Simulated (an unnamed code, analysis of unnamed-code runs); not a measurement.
# Migration in CdP2 (Pna2_1): Cd_i hop between interstitial places, charge +2

How high is the barrier when Cd changes place in CdP2 (Pna2_1)? The case: Cd_i hop between interstitial places, charge +2, in a cell of 48 host atoms with 1 Cd put in.

Method: plane-wave PAW DFT, PBEsol; nudged elastic band between two relaxed defect structures at fixed charge in a uniform background, in the unnamed code.

Most raw output is cut from this account.

### 1. Set-up

The cell holds 49 atoms: 17 Cd and 32 P. Cell: a = 11.234 Å, b = 11.234 Å, c = 10.313 Å, α = 90.0°, β = 90.0°, γ = 122.7°. It derives from CdP2 (space group Pna2_1). Nearest the centre at fractional (0.002, 0.752, 0.004): Cd31 at 1.83 Å, Cd49 at 1.95 Å, P47 at 2.15 Å, P11 at 2.45 Å, Cd2 at 2.47 Å, P16 at 2.57 Å, P18 at 2.61 Å, P42 at 3.53 Å. The cell carries charge +2.

The cell's shortest repeat is 10.3 Å.

### 2. Relaxation of the start point, charge +2

A barrier is counted from a minimum, so both ends are relaxed first. Small random displacements break the symmetry of the ideal sites, so that the defect can distort if it gains by it. The charge of +2 is set by the electron count, and a uniform background keeps the cell neutral.

File qp2.start/input.yaml:

```yaml
crystal:
  lattice:
    - [9.85872724, 5.38505532, 0.0]
    - [-9.85872724, 5.38505532, 0.0]
    - [0.0, 0.0, 10.31315542]
  atoms:
    - { symbol: Cd, position: [0.37345663, 0.02584599, 0.12369717] }
    - { symbol: Cd, position: [0.87345663, 0.52584599, 0.12369717] }
    - { symbol: Cd, position: [0.12654337, 0.47415401, 0.37369717] }
    - { symbol: Cd, position: [0.62654337, 0.97415401, 0.37369717] }
    - { symbol: Cd, position: [0.47415401, 0.62654337, 0.12369717] }
    - { symbol: Cd, position: [0.97415401, 0.12654337, 0.12369717] }
    - { symbol: Cd, position: [0.02584599, 0.87345663, 0.37369717] }
    - { symbol: Cd, position: [0.52584599, 0.37345663, 0.37369717] }
[... 37 atom lines left out ...]
    - { symbol: P, position: [0.78031325, 0.15905, 0.70128154] }
    - { symbol: P, position: [0.21968675, 0.84095, 0.95128154] }
    - { symbol: P, position: [0.71968675, 0.34095, 0.95128154] }
    - { symbol: Cd, position: [0.099057, 0.905694, 0.129399] }
total_charge: 2
basis:
  ecutwfc: 420
  xc_grid: 2
hamiltonian:
  xc: pbesol
kpoints:
  mp_grid: { grid: [1, 1, 1] }
scf:
  occupations: { method: fixed }
  max_iter: 100
output:
  forces: true
relax:
  f_tol: 0.02
  max_steps: 70
  random_displacement: { amplitude: 0.03, seed: 2418 }
```

Command:

```console
> dft run input.yaml --threads 4 --pin off --max-ram 7536MiB --backend cpu --events-out ev --progress --plain --runs-dir out
```

Elapsed: 34 s, on 4 threads of AMD EPYC 9R45, shared host; peak memory 1.3 GiB; 2.1 min of CPU time.

Step by step:

| step | energy less that of the first step (eV) | largest force component (eV/Å) |
| --- | --- | --- |
| 1 | 0.0000 | 1.4400 |
| 2 | -0.8610 | 0.4222 |
| 3 | -0.9848 | 0.1534 |
| 4 | -1.0175 | 0.0780 |
| 5 | -1.0478 | 0.0768 |
| 6 | -1.0734 | 0.0828 |
| 7 | -1.0898 | 0.0967 |
| 8 | -1.1116 | 0.0682 |
| 9 | -1.1428 | 0.1007 |
| 10 | -1.1734 | 0.1243 |
| 11 | -1.2050 | 0.1684 |
| 12 | -1.2097 | 0.2473 |
| 13 | -1.2199 | 0.0815 |
| 14 | -1.2243 | 0.0572 |
| 15 | -1.2251 | 0.0439 |
| 16 | -1.2257 | 0.0106 |
| 17 | -1.2257 | 0.0106 |

The atoms that moved most (Å, from the sites as typed, ahead of the random displacement):

| atom | dx | dy | dz | length |
| --- | --- | --- | --- | --- |
| Cd49 | -0.534 | 1.128 | -1.100 | 1.664 |
| Cd31 | 0.268 | -0.471 | -0.136 | 0.559 |
| Cd1 | 0.218 | 0.124 | 0.181 | 0.309 |
| P42 | -0.005 | -0.217 | -0.126 | 0.251 |
| P9 | 0.065 | -0.037 | 0.111 | 0.134 |
| Cd26 | 0.075 | -0.073 | -0.045 | 0.114 |
| Cd27 | -0.110 | 0.007 | 0.021 | 0.113 |
| P11 | -0.008 | -0.003 | 0.106 | 0.106 |

Neighbours of Cd49 at the end:

| atom | distance (Å) |
| --- | --- |
| P37 | 2.610 |
| P17 | 2.635 |
| P47 | 2.675 |
| Cd31 | 2.767 |
| Cd1 | 2.812 |
| P16 | 2.951 |
| P43 | 3.026 |
| Cd6 | 3.156 |
| P15 | 3.205 |
| P13 | 3.212 |

Read from the output:

```yaml
free_energy: -162828.9428 eV
r_m_s_move_of_the_farther_half_of_the_atoms: 0.05803 Å
largest_move_from_the_ideal_geometry_of_this_structure_a_common_shift_of_the_far_atoms_taken_out: 1.690 Å
```

The relaxation gained 1.226 eV and ended with a largest force component of 0.011 eV/Å.

### 3. Relaxation of the end point, charge +2

The end point is relaxed in the same cell and settings, so that the two energies compare. Atoms more than 3.2 Å from the middle of the hop start where the first relaxation left them, the nearer ones on or close to their ideal places, with small random displacements.

File qp2.end/input.yaml:

```yaml
crystal:
  lattice:
    - [9.85872724, 5.38505532, 0.0]
    - [-9.85872724, 5.38505532, 0.0]
    - [0.0, 0.0, 10.31315542]
  atoms:
    - { symbol: Cd, position: [0.39737709, 0.02699684, 0.13898841] }
    - { symbol: Cd, position: [0.87345663, 0.52584599, 0.12369717] }
[... 4 atom lines left out ...]
    - { symbol: Cd, position: [0.02546428, 0.87259297, 0.37356821] }
[... 3 atom lines left out ...]
    - { symbol: P, position: [0.13233861, 0.63868178, 0.04867179] }
[... 4 atom lines left out ...]
    - { symbol: P, position: [0.86131822, 0.86766139, 0.04867179] }
[... 1 atom line left out ...]
    - { symbol: P, position: [0.84095, 0.71968675, 0.20128154] }
[... 12 atom lines left out ...]
    - { symbol: Cd, position: [0.02584599, 0.87345663, 0.87369717] }
[... 10 atom lines left out ...]
    - { symbol: P, position: [0.82189142, 0.70043649, 0.68684107] }
[... 1 atom line left out ...]
    - { symbol: P, position: [0.6664264, 0.78446993, 0.94717209] }
[... 2 atom lines left out ...]
    - { symbol: P, position: [0.21968675, 0.84095, 0.95128154] }
    - { symbol: P, position: [0.72041234, 0.3429956, 0.95122784] }
    - { symbol: Cd, position: [-0.0943, 0.5991, -0.1206] }
total_charge: 2
basis:
  ecutwfc: 420
  xc_grid: 2
hamiltonian:
  xc: pbesol
kpoints:
  mp_grid: { grid: [1, 1, 1] }
scf:
  occupations: { method: fixed }
  max_iter: 100
output:
  forces: true
relax:
  f_tol: 0.02
  max_steps: 70
  random_displacement: { amplitude: 0.01, seed: 2418 }
```

It took 29 s on 4 threads; peak memory 1.3 GiB; 1.8 min of CPU time.

The steps of the relaxation:

| step | energy less that of the first step (eV) | largest force component (eV/Å) |
| --- | --- | --- |
| 1 | 0.0000 | 1.8379 |
| 2 | -0.9155 | 0.3869 |
| 3 | -1.0601 | 0.1870 |
| 4 | -1.1024 | 0.0894 |
| 5 | -1.1287 | 0.1127 |
| 6 | -1.1472 | 0.1207 |
| 7 | -1.1705 | 0.1158 |
| 8 | -1.1998 | 0.0897 |
| 9 | -1.2327 | 0.1188 |
| 10 | -1.2721 | 0.0907 |
| 11 | -1.2608 | 0.2776 |
| 12 | -1.2817 | 0.0613 |
| 13 | -1.2844 | 0.0251 |
| 14 | -1.2849 | 0.0105 |

Relaxation step 11 was tried and not accepted.

The atoms that moved most (Å, from the sites as typed, ahead of the random displacement):

| atom | dx | dy | dz | length |
| --- | --- | --- | --- | --- |
| Cd49 | 0.540 | 1.127 | -1.101 | 1.665 |
| Cd26 | -0.342 | -0.410 | -0.066 | 0.538 |
| Cd31 | -0.209 | 0.121 | 0.183 | 0.303 |
| Cd1 | -0.217 | -0.112 | -0.081 | 0.257 |
| P42 | -0.061 | 0.169 | 0.159 | 0.240 |
| P24 | -0.040 | -0.184 | -0.088 | 0.207 |
| Cd8 | -0.074 | -0.113 | -0.099 | 0.167 |
| Cd27 | 0.150 | -0.014 | 0.019 | 0.151 |

Neighbours of Cd49 at the end:

| atom | distance (Å) |
| --- | --- |
| P35 | 2.610 |
| P47 | 2.637 |
| P42 | 2.675 |
| Cd26 | 2.765 |
| Cd31 | 2.811 |
| P34 | 2.952 |
| P45 | 3.025 |
| Cd27 | 3.161 |
| P33 | 3.204 |
| P11 | 3.213 |

Read from the output:

- free energy: -162828.9427 eV
- r.m.s. move of the farther half of the atoms: 0.07875 Å
- largest move from the ideal geometry of this structure, a common shift of the far atoms taken out: 1.692 Å

The relaxation gained 1.285 eV and ended with a largest force component of 0.010 eV/Å. The end lies within 1 meV of the start.

### 4. Nudged elastic band, charge +2

5 movable images are laid between the ends on straight lines. Each image feels the true force across the path and a spring force along it. The highest image is set to climb to the top of the path.

This step: plane-wave PAW DFT, PBEsol; nudged elastic band between two relaxed defect structures at fixed charge in a uniform background.

File qp2.neb/input.yaml:

```yaml
crystal:
  lattice:
    - [9.85872724, 5.38505532, 0.0]
    - [-9.85872724, 5.38505532, 0.0]
    - [0.0, 0.0, 10.31315542]
  atoms:
    - { symbol: Cd, position: [0.39600361, 0.02627644, 0.14129316] }
    - { symbol: Cd, position: [0.87043732, 0.51984189, 0.12930013] }
    - { symbol: Cd, position: [0.12510689, 0.47322262, 0.37825943] }
    - { symbol: Cd, position: [0.62829254, 0.97272882, 0.3787341] }
    - { symbol: Cd, position: [0.48203735, 0.63577812, 0.12453575] }
    - { symbol: Cd, position: [0.97304869, 0.12913556, 0.12521346] }
    - { symbol: Cd, position: [0.0240908, 0.87187257, 0.37587296] }
    - { symbol: Cd, position: [0.52818529, 0.37584663, 0.38126513] }
    - { symbol: P, position: [0.36754604, 0.85456137, 0.30949366] }
    - { symbol: P, position: [0.86737977, 0.35588521, 0.3003353] }
    - { symbol: P, position: [0.13171614, 0.63877435, 0.05896912] }
    - { symbol: P, position: [0.63787141, 0.13985482, 0.0471841] }
    - { symbol: P, position: [0.1336721, 0.13187382, 0.30386766] }
    - { symbol: P, position: [0.63911642, 0.63034241, 0.29849362] }
    - { symbol: P, position: [0.35944844, 0.37508799, 0.0512025] }
    - { symbol: P, position: [0.86603718, 0.86452331, 0.05009324] }
    - { symbol: P, position: [0.33558081, 0.22213487, 0.20305892] }
    - { symbol: P, position: [0.84216085, 0.71693268, 0.20444345] }
    - { symbol: P, position: [0.15405801, 0.27708971, 0.4585257] }
    - { symbol: P, position: [0.65441058, 0.77483497, 0.45197875] }
    - { symbol: P, position: [0.28144875, 0.65635873, 0.20642244] }
    - { symbol: P, position: [0.77758354, 0.15394737, 0.20366033] }
    - { symbol: P, position: [0.21814938, 0.84153224, 0.45530929] }
    - { symbol: P, position: [0.71769207, 0.33433379, 0.44984019] }
    - { symbol: Cd, position: [0.37403503, 0.02629717, 0.62548585] }
    - { symbol: Cd, position: [0.87041685, 0.51518727, 0.61939095] }
    - { symbol: Cd, position: [0.12157789, 0.48033495, 0.87583076] }
    - { symbol: Cd, position: [0.62606238, 0.97344445, 0.87269829] }
    - { symbol: Cd, position: [0.46896416, 0.62342254, 0.62376086] }
    - { symbol: Cd, position: [0.96832232, 0.11721186, 0.62721268] }
    - { symbol: Cd, position: [-0.00427523, 0.81605526, 0.86056088] }
    - { symbol: Cd, position: [0.52369339, 0.37386849, 0.87911912] }
    - { symbol: P, position: [0.36850491, 0.86060573, 0.79853222] }
    - { symbol: P, position: [0.86465003, 0.35968328, 0.80073901] }
    - { symbol: P, position: [0.12986411, 0.63922898, 0.55059987] }
    - { symbol: P, position: [0.63184461, 0.13556006, 0.55145309] }
    - { symbol: P, position: [0.14156418, 0.13291904, 0.80491364] }
    - { symbol: P, position: [0.63051528, 0.62815147, 0.80055856] }
    - { symbol: P, position: [0.3574836, 0.36388018, 0.55148004] }
    - { symbol: P, position: [0.85619237, 0.86188834, 0.54835039] }
    - { symbol: P, position: [0.34369373, 0.22134387, 0.70570418] }
    - { symbol: P, position: [0.82051793, 0.69971609, 0.68914582] }
    - { symbol: P, position: [0.15808113, 0.28840487, 0.95244157] }
    - { symbol: P, position: [0.66505291, 0.78374953, 0.94947685] }
    - { symbol: P, position: [0.27651846, 0.65777873, 0.70267717] }
    - { symbol: P, position: [0.77928659, 0.15764495, 0.70431934] }
    - { symbol: P, position: [0.21961814, 0.83436597, 0.95234915] }
    - { symbol: P, position: [0.71903885, 0.3422752, 0.95353259] }
    - { symbol: Cd, position: [0.17675103, 1.03746972, 0.02281565] }
total_charge: 2
basis:
  ecutwfc: 420
  xc_grid: 2
hamiltonian:
  xc: pbesol
kpoints:
  mp_grid: { grid: [1, 1, 1] }
scf:
  occupations: { method: fixed }
  max_iter: 100
output:
  forces: true
neb:
  images: 5
  f_tol: 0.05
  climbing: true
  initial_path: linear
  max_iterations: 45
  order_check: true
  final_atoms:
    - { symbol: Cd, position: [0.37711254, 0.02951282, 0.13259845] }
    - { symbol: Cd, position: [0.87323529, 0.52531242, 0.12737963] }
[... 4 atom lines left out ...]
    - { symbol: Cd, position: [0.02752874, 0.87533371, 0.37702431] }
[... 3 atom lines left out ...]
    - { symbol: P, position: [0.13319117, 0.63499699, 0.05514031] }
[... 4 atom lines left out ...]
    - { symbol: P, position: [0.85589613, 0.86879987, 0.06103884] }
[... 1 atom line left out ...]
    - { symbol: P, position: [0.84275631, 0.7193495, 0.20682599] }
[... 12 atom lines left out ...]
    - { symbol: Cd, position: [0.02755985, 0.89722544, 0.89286466] }
[... 10 atom lines left out ...]
    - { symbol: P, position: [0.83562116, 0.72112241, 0.70368663] }
[... 1 atom line left out ...]
    - { symbol: P, position: [0.657773, 0.78285221, 0.9578611] }
[... 2 atom lines left out ...]
    - { symbol: P, position: [0.22344094, 0.83703908, 0.95466623] }
    - { symbol: P, position: [0.7182284, 0.34346597, 0.95585532] }
    - { symbol: Cd, position: [0.03880268, 0.67826581, -0.22595173] }
```

Run time: 8.7 min. Hardware: 4 threads; peak memory 4.5 GiB.

Images along the path:

| image | path (Å) | energy (eV) | Cd49: x, y, z (Å) |
| --- | --- | --- | --- |
| 0 | 0.000 | 0.0000 | -8.486, 6.539, 0.235 |
| 1 | 1.366 | 0.0331 | -7.925, 7.426, -0.372 |
| 2 | 2.732 | 0.4200 | -7.363, 7.516, -1.221 |
| 3 | 4.098 | 0.7022 | -7.296, 6.759, -2.058 |
| 4 | 5.594 | 0.5113 | -7.301, 5.771, -2.914 |
| 5 | 7.089 | 0.0465 | -6.905, 4.870, -2.949 |
| 6 | 8.585 | 0.0000 | -6.304, 3.861, -2.330 |

Read from the output:

```yaml
free_energy: -162828.2406 eV
barrier_forward: 0.7022 eV
barrier_backward: 0.7022 eV
end_less_start: 3.82e-5 eV
hop_length: 4.302 Å
```

Track of the atom that was set to move:

| image | x (Å) | y (Å) | z (Å) | nearest neighbour | distance (Å) |
| --- | --- | --- | --- | --- | --- |
| 0 | -8.486 | 6.539 | 0.235 | P | 2.61 |
| 1 | -7.925 | 7.426 | -0.372 | P | 2.579 |
| 2 | -7.363 | 7.516 | -1.221 | P | 2.579 |
| 3 | -7.296 | 6.759 | -2.058 | P | 2.466 |
| 4 | -7.301 | 5.771 | -2.914 | P | 2.623 |
| 5 | -6.905 | 4.87 | -2.949 | P | 2.604 |
| 6 | -6.304 | 3.861 | -2.33 | P | 2.61 |

The band met its tolerance of 0.05 eV/Å after 32 iterations, with image 3 on top (the start counts as 0). Cd49, which moves farthest between the ends, has 4 P at 2.61 to 2.95 Å and 2 Cd at 2.77 to 2.81 Å nearest at the start and 4 P at 2.47 to 2.73 Å and 1 Cd at 2.77 Å at the top. In at least one step between neighbouring images a covalent bond changes partner or an atom goes far. The images sample such a step coarsely, so the top may lie higher.

### 5. Single point at the start point, PBEsol, denser k-mesh

Three single points on a mesh of more k-points (start, top, end) test the sampling. The start is shown; top and end are run alike.

This step: plane-wave PAW DFT, PBEsol; single point of a defect supercell on a structure of the PBEsol path.

File qp2.start.mesh/input.yaml:

```yaml
crystal:
  lattice:
    - [9.85872724, 5.38505532, 0.0]
    - [-9.85872724, 5.38505532, 0.0]
    - [0.0, 0.0, 10.31315542]
  atoms:
    - { symbol: Cd, position: [0.39600361, 0.02627644, 0.14129316] }
    - { symbol: Cd, position: [0.87043732, 0.51984189, 0.12930013] }
[... 4 atom lines left out ...]
    - { symbol: Cd, position: [0.0240908, 0.87187257, 0.37587296] }
[... 3 atom lines left out ...]
    - { symbol: P, position: [0.13171614, 0.63877435, 0.05896912] }
[... 4 atom lines left out ...]
    - { symbol: P, position: [0.86603718, 0.86452331, 0.05009324] }
[... 1 atom line left out ...]
    - { symbol: P, position: [0.84216085, 0.71693268, 0.20444345] }
[... 12 atom lines left out ...]
    - { symbol: Cd, position: [-0.00427523, 0.81605526, 0.86056088] }
[... 10 atom lines left out ...]
    - { symbol: P, position: [0.82051793, 0.69971609, 0.68914582] }
[... 1 atom line left out ...]
    - { symbol: P, position: [0.66505291, 0.78374953, 0.94947685] }
[... 2 atom lines left out ...]
    - { symbol: P, position: [0.21961814, 0.83436597, 0.95234915] }
    - { symbol: P, position: [0.71903885, 0.3422752, 0.95353259] }
    - { symbol: Cd, position: [0.17675103, 1.03746972, 0.02281565] }
total_charge: 2
basis:
  ecutwfc: 420
  xc_grid: 2
hamiltonian:
  xc: pbesol
kpoints:
  mp_grid: { grid: [2, 2, 2], shift: [0.5, 0.5, 0.5] }
scf:
  occupations: { method: fixed }
  max_iter: 100
output:
  forces: true
  eigenvalues: true
checkpoint:
  write: "../qp2.start.mesh.run"
  compress: false
  write_wavefunctions: false
  write_every: 100000
```

Wall time 19 s (4 threads); peak memory 5.3 GiB; 72 s of CPU time.

This step gave:

* free energy: -162831.4201 eV

### 6. Barrier from single points, PBEsol, denser k-mesh

Analysis of the runs above: barrier from PBEsol single points on the PBEsol path.

It gives:

```
barrier forward  : 0.8811 eV
barrier backward : 0.8808 eV
end less start   : 2.86e-4 eV
```

This gives 0.881 eV against the band's 0.702 eV (backward 0.881 against 0.702 eV), so the sampling matters here.

### 7. What came out

```
barrier forward                                   : 0.70 eV (in doubt, see below)
barrier backward                                  : 0.70 eV
end less start                                    : 0.00 eV
hop length                                        : 4.30 Å
band iterations, as the log counts them           : 32
barrier from single points, PBEsol, denser k-mesh : 0.88 eV (in doubt, see below)
```

The top of the band lies 0.70 eV above the start and 0.70 eV above the end, which are alike in energy and neighbours. In at least one step between neighbouring images a covalent bond changes partner or an atom goes far. The images sample such a step coarsely, so the top may lie higher. On the mesh of more k-points the top lies 0.88 eV above the start and 0.88 eV above the end, so the band's own sampling is not converged. At the top Cd49 stands 2.47 Å from its nearest P, 0.14 Å closer than at the start. No image-charge correction is applied; it largely cancels along a path if the charge stays localised alike. What this leaves open: sampling at the zone centre alone can move energies of charged and open-shell states by tenths of an eV or more in cells of this size; spin–orbit coupling, which can matter with heavy atoms, is left out.

[Logs are printed without paths, hosts, clocks, repeated set-up lines and the standing remarks that a program may print on its own settings, such as how far it seeks lower states.]

[Hosts, paths, dates, database ids (printed as entryN), source tags and the programs' standing remarks are cut or masked in the printed files.]
